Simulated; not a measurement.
**Charge state +1 of H_i (6-fold void) in CaWO4 (I4_1/a)**

How does the lattice of CaWO4 (I4_1/a) respond to H_i (6-fold void) at charge +1, and which states lie at the filling edge? The model is a cell of 96 host atoms with 1 H put in.

Program: an electronic-structure code. Level of theory: plane-wave PAW DFT, PBEsol; relaxation and single points of a defect supercell at fixed charge in a uniform background. Results are calculated unless marked as measured.

### Step 1. Starting point

The cell holds 97 atoms: 16 Ca, 16 W, 64 O and 1 H. Its edges and angles: a = 10.446 Å, b = 10.446 Å, c = 11.255 Å, α = 90.0°, β = 90.0°, γ = 90.0°. It derives from CaWO4 (space group I4_1/a). Nearest the centre at fractional (0.750, 0.500, 0.535): H97 at 0.00 Å, O65 at 2.08 Å, O92 at 2.08 Å, O57 at 2.09 Å, O84 at 2.09 Å, O95 at 2.27 Å, O70 at 2.27 Å, W78 at 2.42 Å. The cell carries charge +1.

The host's dielectric constants go in as inputs: (3.90, 3.90, 3.98) for the electrons alone, (12.13, 12.13, 10.21) with the ions, from a response run on this crystal (DFPT, PBEsol) at that run's own cell.

The cell's shortest repeat is 10.4 Å.

### Step 2. Relaxing the atoms, PBEsol

Random displacements of about 0.08 Å break the site symmetry at the start, so that the relaxation can reach a distorted minimum if there is one. Forces are taken at the zone centre alone. The cell holds 1 electron fewer than the neutral one, with a uniform background that keeps it neutral on the whole.

File qp1.relax_smeared/input.yaml:

```yaml
crystal:
  lattice:
    - [5.22304128, 0.0, 0.0]
    - [0.0, 5.22304128, 0.0]
    - [0.0, 0.0, 11.25480053]
  atoms:
    - { symbol: Ca, position: [0.0, 0.5, 0.75] }
    - { symbol: Ca, position: [0.5, 0.0, 0.25] }
    - { symbol: Ca, position: [0.0, 0.0, 0.5] }
    - { symbol: Ca, position: [0.5, 0.5, 0.0] }
    - { symbol: W, position: [0.0, 0.5, 0.25] }
    - { symbol: W, position: [0.5, 0.0, 0.75] }
    - { symbol: W, position: [0.0, 0.0, 0.0] }
    - { symbol: W, position: [0.5, 0.5, 0.5] }
    - { symbol: O, position: [0.34427707, 0.74168713, 0.41302743] }
    - { symbol: O, position: [0.84427707, 0.24168713, 0.91302743] }
    - { symbol: O, position: [0.15572293, 0.75831287, 0.91302743] }
    - { symbol: O, position: [0.65572293, 0.25831287, 0.41302743] }
    - { symbol: O, position: [0.15572293, 0.25831287, 0.33697257] }
    - { symbol: O, position: [0.65572293, 0.75831287, 0.83697257] }
    - { symbol: O, position: [0.34427707, 0.24168713, 0.83697257] }
    - { symbol: O, position: [0.84427707, 0.74168713, 0.33697257] }
    - { symbol: O, position: [0.25831287, 0.84427707, 0.66302743] }
    - { symbol: O, position: [0.75831287, 0.34427707, 0.16302743] }
    - { symbol: O, position: [0.24168713, 0.65572293, 0.16302743] }
    - { symbol: O, position: [0.74168713, 0.15572293, 0.66302743] }
    - { symbol: O, position: [0.24168713, 0.15572293, 0.08697257] }
    - { symbol: O, position: [0.74168713, 0.65572293, 0.58697257] }
    - { symbol: O, position: [0.25831287, 0.34427707, 0.58697257] }
    - { symbol: O, position: [0.75831287, 0.84427707, 0.08697257] }
  supercell: [2, 2, 1]
  defects: [{ interstitial: { symbol: H, position: [0.75, 0.5, 0.535065] } }]
total_charge: 1
basis:
  ecutwfc: 420
  xc_grid: 2
hamiltonian:
  xc: pbesol
kpoints:
  mp_grid: { grid: [1, 1, 1] }
scf:
  occupations: { method: fermi_dirac, width: 0.01 }
  max_iter: 60
output:
  forces: true
  charged_corrections: { epsilon: [3.9, 3.9, 3.98], static_epsilon: [12.13, 12.13, 10.21] }
relax:
  f_tol: 0.01
  max_steps: 80
  random_displacement: { amplitude: 0.08, seed: 7 }
checkpoint:
  write: "../qp1.relax_smeared.run"
  compress: false
  write_wavefunctions: true
  write_every: 100000
```

Run with:

```console
$ dft run input.yaml --threads 4 --pin off --max-ram 7536MiB --backend cpu --events-out ev --progress --plain --runs-dir out
```

Numbers of over 12 decimals in the logs are rounded to 6 here.

The program printed:

```text
[... repeated set-up lines and file paths are left out, and long positions are rounded to six places ...]
Engine: dft, aarch64-unknown-linux-gnu
Pseudopotentials: kind: paw
Pseudopotential: Ca, paw, valence charge 10, recommended cutoff 420 eV (normal), Ca.paw
Pseudopotential: W, paw, valence charge 14, recommended cutoff 420 eV (normal), W.paw
Pseudopotential: O, paw, valence charge 6, recommended cutoff 420 eV (normal), O.paw
Pseudopotential: H, paw, valence charge 1, recommended cutoff 420 eV (normal), H.paw
Functional definition: PBEsol
  exchange = pbesol_x
  correlation = pbesol_c
Crystal: 97 atoms, lattice volume = 1228.131 Å³
Basis set: ecut = 420 eV, 24001 PW (Γ), exchange–correlation on 144×144×160 points (8 copies of the dense FFT grid, shifted against one another)
Bands: 481, of which v1, the nominal top of the filled ones, is band 384 counted from 1 (383 counted from 0)
Symmetry: 1 space group operations
k-points: 1
Non-local potential: Ca, projectors of the file, l = 0: 3, l = 1: 2, l = 2: 2
Non-local potential: W, projectors of the file, l = 0: 3, l = 1: 2, l = 2: 2, l = 3: 1
Non-local potential: O, projectors of the file, l = 0: 2, l = 1: 2, l = 2: 1
Non-local potential: H, projectors of the file, l = 0: 2, l = 1: 1
PAW form: soft (Blöchl's): semilocal exchange-correlation on the pseudo side does not see the compensation charge
PAW frozen core: Ca, regenerated for the run's functional, and the local potential with it (the file was generated under x = pbe(κ = 0.804, μ = 0.219515), c = pbe(β = 0.066725))
PAW frozen core: W, regenerated for the run's functional, and the local potential with it (the file was generated under x = pbe(κ = 0.804, μ = 0.219515), c = pbe(β = 0.066725))
PAW frozen core: O, regenerated for the run's functional, and the local potential with it (the file was generated under x = pbe(κ = 0.804, μ = 0.219515), c = pbe(β = 0.066725))
PAW one-centre angular grid: Ca, 110 points (default); XC on 64 Gauss nodes
PAW one-centre angular grid: W, 590 points (default); XC on 64 Gauss nodes
PAW one-centre angular grid: O, 110 points (default); XC on 64 Gauss nodes
PAW one-centre angular grid: H, 110 points (default); XC on 64 Gauss nodes
Initial density: superposition of atomic densities (neutral atoms scaled as one to the charged cell's electrons: chi_scale 0, normalization atom), corrected by the library's trained network
Initial wavefunctions: pseudopotential atomic-orbital guess
Functional: x = pbesol(κ = 0.804, μ = 0.123457), c = pbesol(β = 0.046)
SCF iter   1: F=—  HF=-228810.444352 eV  |F-HF|=—  |Δ(HF+E_count)|=         —  Δρ=1.68e-2  dr2=4.29e0  ethr=1.77e-3  ⟨swp⟩=6.0  Hψ=2043  notcnv=0  defer=36
preconditioner: auto → Resta (q_TF=auto, 2.523 Å⁻¹)  ε∞=4.6  [insulator: Δε(μ)=2.247 eV  Ē_g=13.766 eV  σ=0.010 eV  W_gap=1.00  n_scr=320 (ndim 8)  ℏωp=26.1 eV  f_vac=0.036  D(μ)=0.00/eV (n_scr^D=0)  ε∞_Penn≈4.6]
SCF iter   2: F=—  HF=-228809.583561 eV  |F-HF|=—  |Δ(HF+E_count)|=   8.61e-1  Δρ=6.56e-3  dr2=7.43e-1  ethr=5.58e-4  ⟨swp⟩=2.0  Hψ=754  notcnv=0  defer=89
SCF iter   3: F=—  HF=-228809.448911 eV  |F-HF|=—  |Δ(HF+E_count)|=   1.35e-1  Δρ=2.48e-3  dr2=1.47e-1  ethr=9.67e-5  ⟨swp⟩=4.0  Hψ=608  notcnv=0  defer=89
SCF iter   4: F=—  HF=-228809.415728 eV  |F-HF|=—  |Δ(HF+E_count)|=   3.32e-2  Δρ=1.37e-3  dr2=3.25e-2  ethr=1.91e-5  ⟨swp⟩=3.0  Hψ=754  notcnv=0  defer=91
SCF iter   5: F=—  HF=-228809.408694 eV  |F-HF|=—  |Δ(HF+E_count)|=   7.03e-3  Δρ=5.35e-4  dr2=5.67e-3  ethr=4.23e-6  ⟨swp⟩=3.0  Hψ=654  notcnv=0  defer=91
SCF iter   6: F=—  HF=-228809.407618 eV  |F-HF|=—  |Δ(HF+E_count)|=   1.08e-3  Δρ=1.91e-4  dr2=6.45e-4  ethr=7.39e-7  ⟨swp⟩=2.0  Hψ=631  notcnv=0  defer=91
SCF iter   7: F=—  HF=-228809.408740 eV  |F-HF|=—  |Δ(HF+E_count)|=   1.12e-3  Δρ=1.23e-4  dr2=1.89e-4  ethr=8.40e-8  ⟨swp⟩=2.0  Hψ=736  notcnv=0  defer=91
SCF iter   8: F=—  HF=-228809.408726 eV  |F-HF|=—  |Δ(HF+E_count)|=   1.37e-5  Δρ=3.02e-5  dr2=1.27e-5  ethr=2.46e-8  ⟨swp⟩=2.0  Hψ=644  notcnv=0  defer=91
SCF iter   9: F=—  HF=-228809.408729 eV  |F-HF|=—  |Δ(HF+E_count)|=   3.38e-6  Δρ=2.30e-5  dr2=6.28e-6  ethr=3.26e-10  ⟨swp⟩=4.0  Hψ=1490  notcnv=0
SCF iter  10: F=-228809.408729 eV  HF=-228809.408729 eV  |F-HF|=8.22e-8  |Δ(HF+E_count)|=   2.72e-7  Δρ=8.60e-6  dr2=7.06e-7  ethr=3.26e-10  ⟨swp⟩=2.0  Hψ=1384  notcnv=0
SCF 1 converged in 10 iterations: F = -228809.408729 eV  dr2 = 7.06e-7
  greatest PAW one-centre occupation: 1.000 electrons in one spin orbital (limit 2), on the W atom at site 53 (counted from 0), in its partial waves of l = 0
relax step   1: F+E_penalty+E_count = -228809.40872913 eV  Δ(F+E_penalty+E_count) = +0.000e0 eV  max|allowed force component| = 7.518e0 eV/Å  Δτ_max = 0.0000 Å  (10 SCF iters, dr2 threshold 2.50e-6 eV, accepted)
[... the SCF cycles and remarks between the steps are left out from here to the last step ...]
relax step   2: F+E_penalty+E_count = -228816.05228564 eV  Δ(F+E_penalty+E_count) = -6.644e0 eV  max|allowed force component| = 1.227e0 eV/Å  Δτ_max = 0.1949 Å  (7 SCF iters, dr2 threshold 1.00e-4 eV, accepted)
relax step   3: F+E_penalty+E_count = -228816.28464951 eV  Δ(F+E_penalty+E_count) = -2.324e-1 eV  max|allowed force component| = 1.276e0 eV/Å  Δτ_max = 0.0871 Å  (5 SCF iters, dr2 threshold 9.40e-5 eV, accepted)
relax step   4: F+E_penalty+E_count = -228817.20938264 eV  Δ(F+E_penalty+E_count) = -9.247e-1 eV  max|allowed force component| = 2.227e0 eV/Å  Δτ_max = 0.1961 Å  (6 SCF iters, dr2 threshold 1.00e-4 eV, accepted)
relax step   5: F+E_penalty+E_count = -228818.24798451 eV  Δ(F+E_penalty+E_count) = -1.039e0 eV  max|allowed force component| = 2.168e0 eV/Å  Δτ_max = 0.1950 Å  (6 SCF iters, dr2 threshold 1.00e-4 eV, accepted)
relax step   6: F+E_penalty+E_count = -228818.14326527 eV  Δ(F+E_penalty+E_count) = +1.047e-1 eV  max|allowed force component| = 7.469e0 eV/Å  Δτ_max = 0.1951 Å  (6 SCF iters, dr2 threshold 1.00e-4 eV, rejected (line search))
relax step   7: F+E_penalty+E_count = -228818.67629127 eV  Δ(F+E_penalty+E_count) = -4.283e-1 eV  max|allowed force component| = 1.480e0 eV/Å  Δτ_max = 0.0963 Å  (9 SCF iters, accepted)
relax step   8: F+E_penalty+E_count = -228818.82349468 eV  Δ(F+E_penalty+E_count) = -1.472e-1 eV  max|allowed force component| = 9.835e-1 eV/Å  Δτ_max = 0.0973 Å  (6 SCF iters, dr2 threshold 1.00e-4 eV, accepted)
relax step   9: F+E_penalty+E_count = -228818.92917553 eV  Δ(F+E_penalty+E_count) = -1.057e-1 eV  max|allowed force component| = 5.403e-1 eV/Å  Δτ_max = 0.1500 Å  (5 SCF iters, dr2 threshold 1.00e-4 eV, accepted)
relax step  10: F+E_penalty+E_count = -228819.02466652 eV  Δ(F+E_penalty+E_count) = -9.549e-2 eV  max|allowed force component| = 6.936e-1 eV/Å  Δτ_max = 0.1958 Å  (6 SCF iters, dr2 threshold 8.81e-5 eV, accepted)
relax step  11: F+E_penalty+E_count = -228819.09488307 eV  Δ(F+E_penalty+E_count) = -7.022e-2 eV  max|allowed force component| = 7.974e-1 eV/Å  Δτ_max = 0.1931 Å  (6 SCF iters, dr2 threshold 1.00e-4 eV, accepted)
relax step  12: F+E_penalty+E_count = -228819.17069683 eV  Δ(F+E_penalty+E_count) = -7.581e-2 eV  max|allowed force component| = 6.739e-1 eV/Å  Δτ_max = 0.1949 Å  (6 SCF iters, dr2 threshold 1.00e-4 eV, accepted)
relax step  13: F+E_penalty+E_count = -228819.20043999 eV  Δ(F+E_penalty+E_count) = -2.974e-2 eV  max|allowed force component| = 5.177e-1 eV/Å  Δτ_max = 0.1075 Å  (6 SCF iters, dr2 threshold 1.00e-4 eV, accepted)
relax step  14: F+E_penalty+E_count = -228819.21008987 eV  Δ(F+E_penalty+E_count) = -9.650e-3 eV  max|allowed force component| = 4.931e-1 eV/Å  Δτ_max = 0.0387 Å  (5 SCF iters, dr2 threshold 1.00e-4 eV, accepted)
relax step  15: F+E_penalty+E_count = -228819.23163388 eV  Δ(F+E_penalty+E_count) = -2.154e-2 eV  max|allowed force component| = 8.366e-2 eV/Å  Δτ_max = 0.0435 Å  (5 SCF iters, dr2 threshold 1.00e-4 eV, accepted)
relax step  16: F+E_penalty+E_count = -228819.23699449 eV  Δ(F+E_penalty+E_count) = -5.361e-3 eV  max|allowed force component| = 5.346e-2 eV/Å  Δτ_max = 0.0212 Å  (7 SCF iters, dr2 threshold 4.37e-7 eV, accepted)
relax step  17: F+E_penalty+E_count = -228819.23796072 eV  Δ(F+E_penalty+E_count) = -9.662e-4 eV  max|allowed force component| = 5.721e-2 eV/Å  Δτ_max = 0.0066 Å  (7 SCF iters, dr2 threshold 1.79e-7 eV, accepted)
relax step  18: F+E_penalty+E_count = -228819.23847262 eV  Δ(F+E_penalty+E_count) = -5.119e-4 eV  max|allowed force component| = 3.796e-2 eV/Å  Δτ_max = 0.0119 Å  (6 SCF iters, dr2 threshold 1.34e-6 eV, accepted)
relax step  19: F+E_penalty+E_count = -228819.23869243 eV  Δ(F+E_penalty+E_count) = -2.198e-4 eV  max|allowed force component| = 1.093e-2 eV/Å  Δτ_max = 0.0048 Å  (5 SCF iters, dr2 threshold 6.35e-7 eV, accepted)
SCF iter   1: F=—  HF=-228819.238245 eV  |F-HF|=—  |Δ(HF+E_count)|=         —  Δρ=9.52e-5  dr2=7.88e-5  ethr=8.31e-8  ⟨swp⟩=5.0  Hψ=1157  notcnv=0  defer=93
SCF iter   2: F=—  HF=-228819.238740 eV  |F-HF|=—  |Δ(HF+E_count)|=   4.95e-4  Δρ=5.13e-5  dr2=2.16e-5  ethr=1.03e-8  ⟨swp⟩=2.0  Hψ=713  notcnv=0  defer=93
SCF iter   3: F=—  HF=-228819.238737 eV  |F-HF|=—  |Δ(HF+E_count)|=   3.16e-6  Δρ=2.97e-5  dr2=1.11e-5  ethr=2.81e-9  ⟨swp⟩=2.0  Hψ=687  notcnv=0  defer=93
SCF iter   4: F=—  HF=-228819.238735 eV  |F-HF|=—  |Δ(HF+E_count)|=   1.93e-6  Δρ=5.09e-6  dr2=3.54e-7  ethr=1.44e-9  ⟨swp⟩=2.0  Hψ=579  notcnv=0  defer=93
SCF iter   5: F=—  HF=-228819.238735 eV  |F-HF|=—  |Δ(HF+E_count)|=   2.90e-8  Δρ=3.22e-6  dr2=1.28e-7  ethr=1.30e-11  ⟨swp⟩=4.0  Hψ=1556  notcnv=0
SCF iter   6: F=-228819.238735 eV  HF=-228819.238735 eV  |F-HF|=1.14e-8  |Δ(HF+E_count)|=   5.50e-9  Δρ=1.41e-6  dr2=2.57e-8  ethr=1.30e-11  ⟨swp⟩=4.0  Hψ=1304  notcnv=0
SCF 20 converged in 6 iterations: F = -228819.238735 eV  dr2 = 2.57e-8
relax step  20: F+E_penalty+E_count = -228819.23873491 eV  Δ(F+E_penalty+E_count) = -4.248e-5 eV  max|allowed force component| = 3.877e-3 eV/Å  Δτ_max = 0.0019 Å  (6 SCF iters, accepted)
NSCF: frozen V_eff on 1 k-points
the band table was solved once a step of the walk had ended and its energy, with any forces and stress, was formed, with the checks that follow a solve (1775 applications of the Hamiltonian). They found nothing against the state; [...]
SCF converged after 6 iterations
Free energy (F): -228819.238735 eV
Harris-Foulkes:  -228819.238735 eV  (|F-HF|=1.14e-8)
Internal energy: -228819.238735 eV  (E = F + TS)
E sigma→0 (E₀):  -228819.238735 eV
Fermi energy:    9.301248 eV
--- Per-component energies (eV) ---
  E_band       = -6249.510314
  E_kinetic    = 22779.007141
  E_local      = -50405.236878  (includes V_loc(G=0)·N_el)
  E_nonlocal   = 4156.052339
  E_hartree    = 17522.663522
  E_xc         = -11053.509400
  E_vxc        = -12489.041622  (∫ρ·V_xc dr)
  E_paw        = -158102.668725  (= ΣΔE_a)
  E_vpaw       = -5335.773228  (= ΣTr[D̂ρ^β])
  E_aug_tail   = 0.154253  (compensation charges beyond the density's cutoff)
  E_ewald      = -53723.408797
  E_core_change = 7.707810  (= ΣΔE_core)
  E_smearing   = -0.000000  (= −TS)
  E_closure    = -0.000000  (closes the sum)
  E_deformation_potential = 17.165416  (in the stress; not in F)
  Σ components = -228819.238735   (vs F -228819.238735, Δ=0.00e0)
--- Forces (eV/Å), atoms counted from 1 ---
  atom   1  Ca     0.00057240    -0.00041228     0.00046134
  atom   2  Ca    -0.00037524     0.00000692    -0.00022881
  [... 24 atoms left out ...]
  atom  27  Ca     0.00271376    -0.00178274     0.00042808
  [... 29 atoms left out ...]
  atom  57  O      0.00057771    -0.00260618    -0.00072541
  [... 7 atoms left out ...]
  atom  65  O     -0.00111003    -0.00030374    -0.00038430
  [... 4 atoms left out ...]
  atom  70  O     -0.00104049    -0.00066441    -0.00024503
  [... 7 atoms left out ...]
  atom  78  W      0.00119921    -0.00028066    -0.00086517
  [... 1 atom left out ...]
  atom  80  W     -0.00143877     0.00191180     0.00331764
  [... 3 atoms left out ...]
  atom  84  O      0.00175959     0.00121246    -0.00387732
  [... 7 atoms left out ...]
  atom  92  O     -0.00011666    -0.00057410     0.00014950
  [... 2 atoms left out ...]
  atom  95  O     -0.00009790    -0.00058350    -0.00009004
  [... 1 atom left out ...]
  atom  97  H     -0.00158605    -0.00237113     0.00144233
  max |Σ_I F_I| component: 3.38e-5 eV/Å
--- Charged-cell corrections in eV (Makov–Payne, q = +1.000 e, ε = [12.130, 12.130, 10.210]) ---
  F (periodic)     = -228819.238735  (uncorrected; the corrections below are reported, never added to it)
  E_corr1          = +0.165072  (monopole, q²α_M/2ε̄L, of the cell on which ε is isotropic)
  F Makov-Payne    = -228819.073663  (F + E_corr1; no measured alignment; for a localised charge, not one spread in a band: unchecked)
  no potential alignment in this run, which stands beside a crystal: run the host's input off dft write-host-input, and read the two finished runs by dft place-levels (neither reads a slab, a wire or a sheet, whose cell leaves a vacuum)
--- Band table (eV) ---
  k-point 0: bands = ["-66.5831", "-66.2032", "-66.1576", "-66.0875", [... 473 left out ...] "15.2216", "15.2309", "15.2421", "15.2713"]
--- Relaxed structure (20 steps of the walk, 19 accepted, 0 SCFs on fresh bases) ---
  F+E_penalty+E_count = -228819.23873491 eV   max|allowed force component| = 3.877e-3 eV/Å
  atoms:
    - { symbol: Ca, position: [0.000296, 0.245897, 0.752855] }
    - { symbol: Ca, position: [0.249637, -0.000276, 0.251869] }
    [... 24 atoms left out ...]
    - { symbol: Ca, position: [0.010856, 0.492291, 0.504804] }
    [... 29 atoms left out ...]
    - { symbol: O, position: [0.683811, 0.390347, 0.418552] }
    [... 7 atoms left out ...]
    - { symbol: O, position: [0.633503, 0.430427, 0.664293] }
    [... 4 atoms left out ...]
    - { symbol: O, position: [0.876341, 0.320933, 0.586002] }
    [... 7 atoms left out ...]
    - { symbol: W, position: [0.752922, 0.500625, 0.757393] }
    [... 1 atom left out ...]
    - { symbol: W, position: [0.747617, 0.754128, 0.489645] }
    [... 3 atoms left out ...]
    - { symbol: O, position: [0.820394, 0.599184, 0.422653] }
    [... 7 atoms left out ...]
    - { symbol: O, position: [0.873776, 0.572557, 0.667391] }
    [... 2 atoms left out ...]
    - { symbol: O, position: [0.630285, 0.684421, 0.581522] }
    [... 1 atom left out ...]
    - { symbol: H, position: [0.764380, 0.521387, 0.442163] }
```

The job ended after 4 min (4 threads of Arm Neoverse V2, shared host; peak memory 2 GiB; 15 min of CPU time).

Relaxation path:

```csv
step,energy less that of the first step (eV),largest force component (eV/Å)
1,0.0000,7.5181
2,-6.6436,1.2266
3,-6.8759,1.2763
4,-7.8007,2.2275
5,-8.8393,2.1679
6,-8.7345,7.4689
7,-9.2676,1.4799
8,-9.4148,0.9835
9,-9.5204,0.5403
10,-9.6159,0.6936
11,-9.6862,0.7974
12,-9.7620,0.6739
13,-9.7917,0.5177
14,-9.8014,0.4931
15,-9.8229,0.0837
16,-9.8283,0.0535
17,-9.8292,0.0572
18,-9.8297,0.0380
19,-9.8300,0.0109
20,-9.8300,0.0039
```

Relaxation step 6 was tried and not accepted.

The atoms that moved most (Å, from the sites as typed, ahead of the random displacement, the mean shift of all atoms taken out):

```csv
atom,dx,dy,dz,length
H97,0.144,0.227,-1.045,1.079
O88,-0.176,-0.307,0.126,0.376
O84,-0.085,-0.310,0.109,0.339
O57,0.115,0.207,0.062,0.245
Ca74,-0.004,-0.058,-0.173,0.182
O85,0.083,0.123,0.057,0.159
O61,0.036,0.139,0.038,0.149
O95,0.005,0.131,-0.061,0.145
```

The largest force component ends at 0.0039 eV/Å, within the tolerance of 0.01 eV/Å. The energy fell by 9.83 eV, counted from the randomly displaced start.

Neighbours of H97 at the end:

```csv
atom,distance (Å)
O84,1.025
O57,1.629
Ca74,2.357
W80,2.495
O85,2.505
O64,2.618
Ca27,2.687
O95,2.706
```

Among the atoms that came to bonding distance: O84–H97 1.03 Å (from 2.09).

(Continued in part 2 of 2.)

[Logs are printed without paths, hosts, clocks, repeated set-up lines and the standing remarks that a program may print on its own settings, such as how far it seeks lower states.]

[Hosts, paths, dates, database ids (printed as entryN), source tags and the programs' standing remarks are cut or masked in the printed files.]

[A defect's name tells the site on which it was built; relaxed atoms can leave that site.]

[For some hosts the program warned that the k-mesh of the response run may be too coarse for force constants and the static dielectric constant; such warnings are not shown here.]
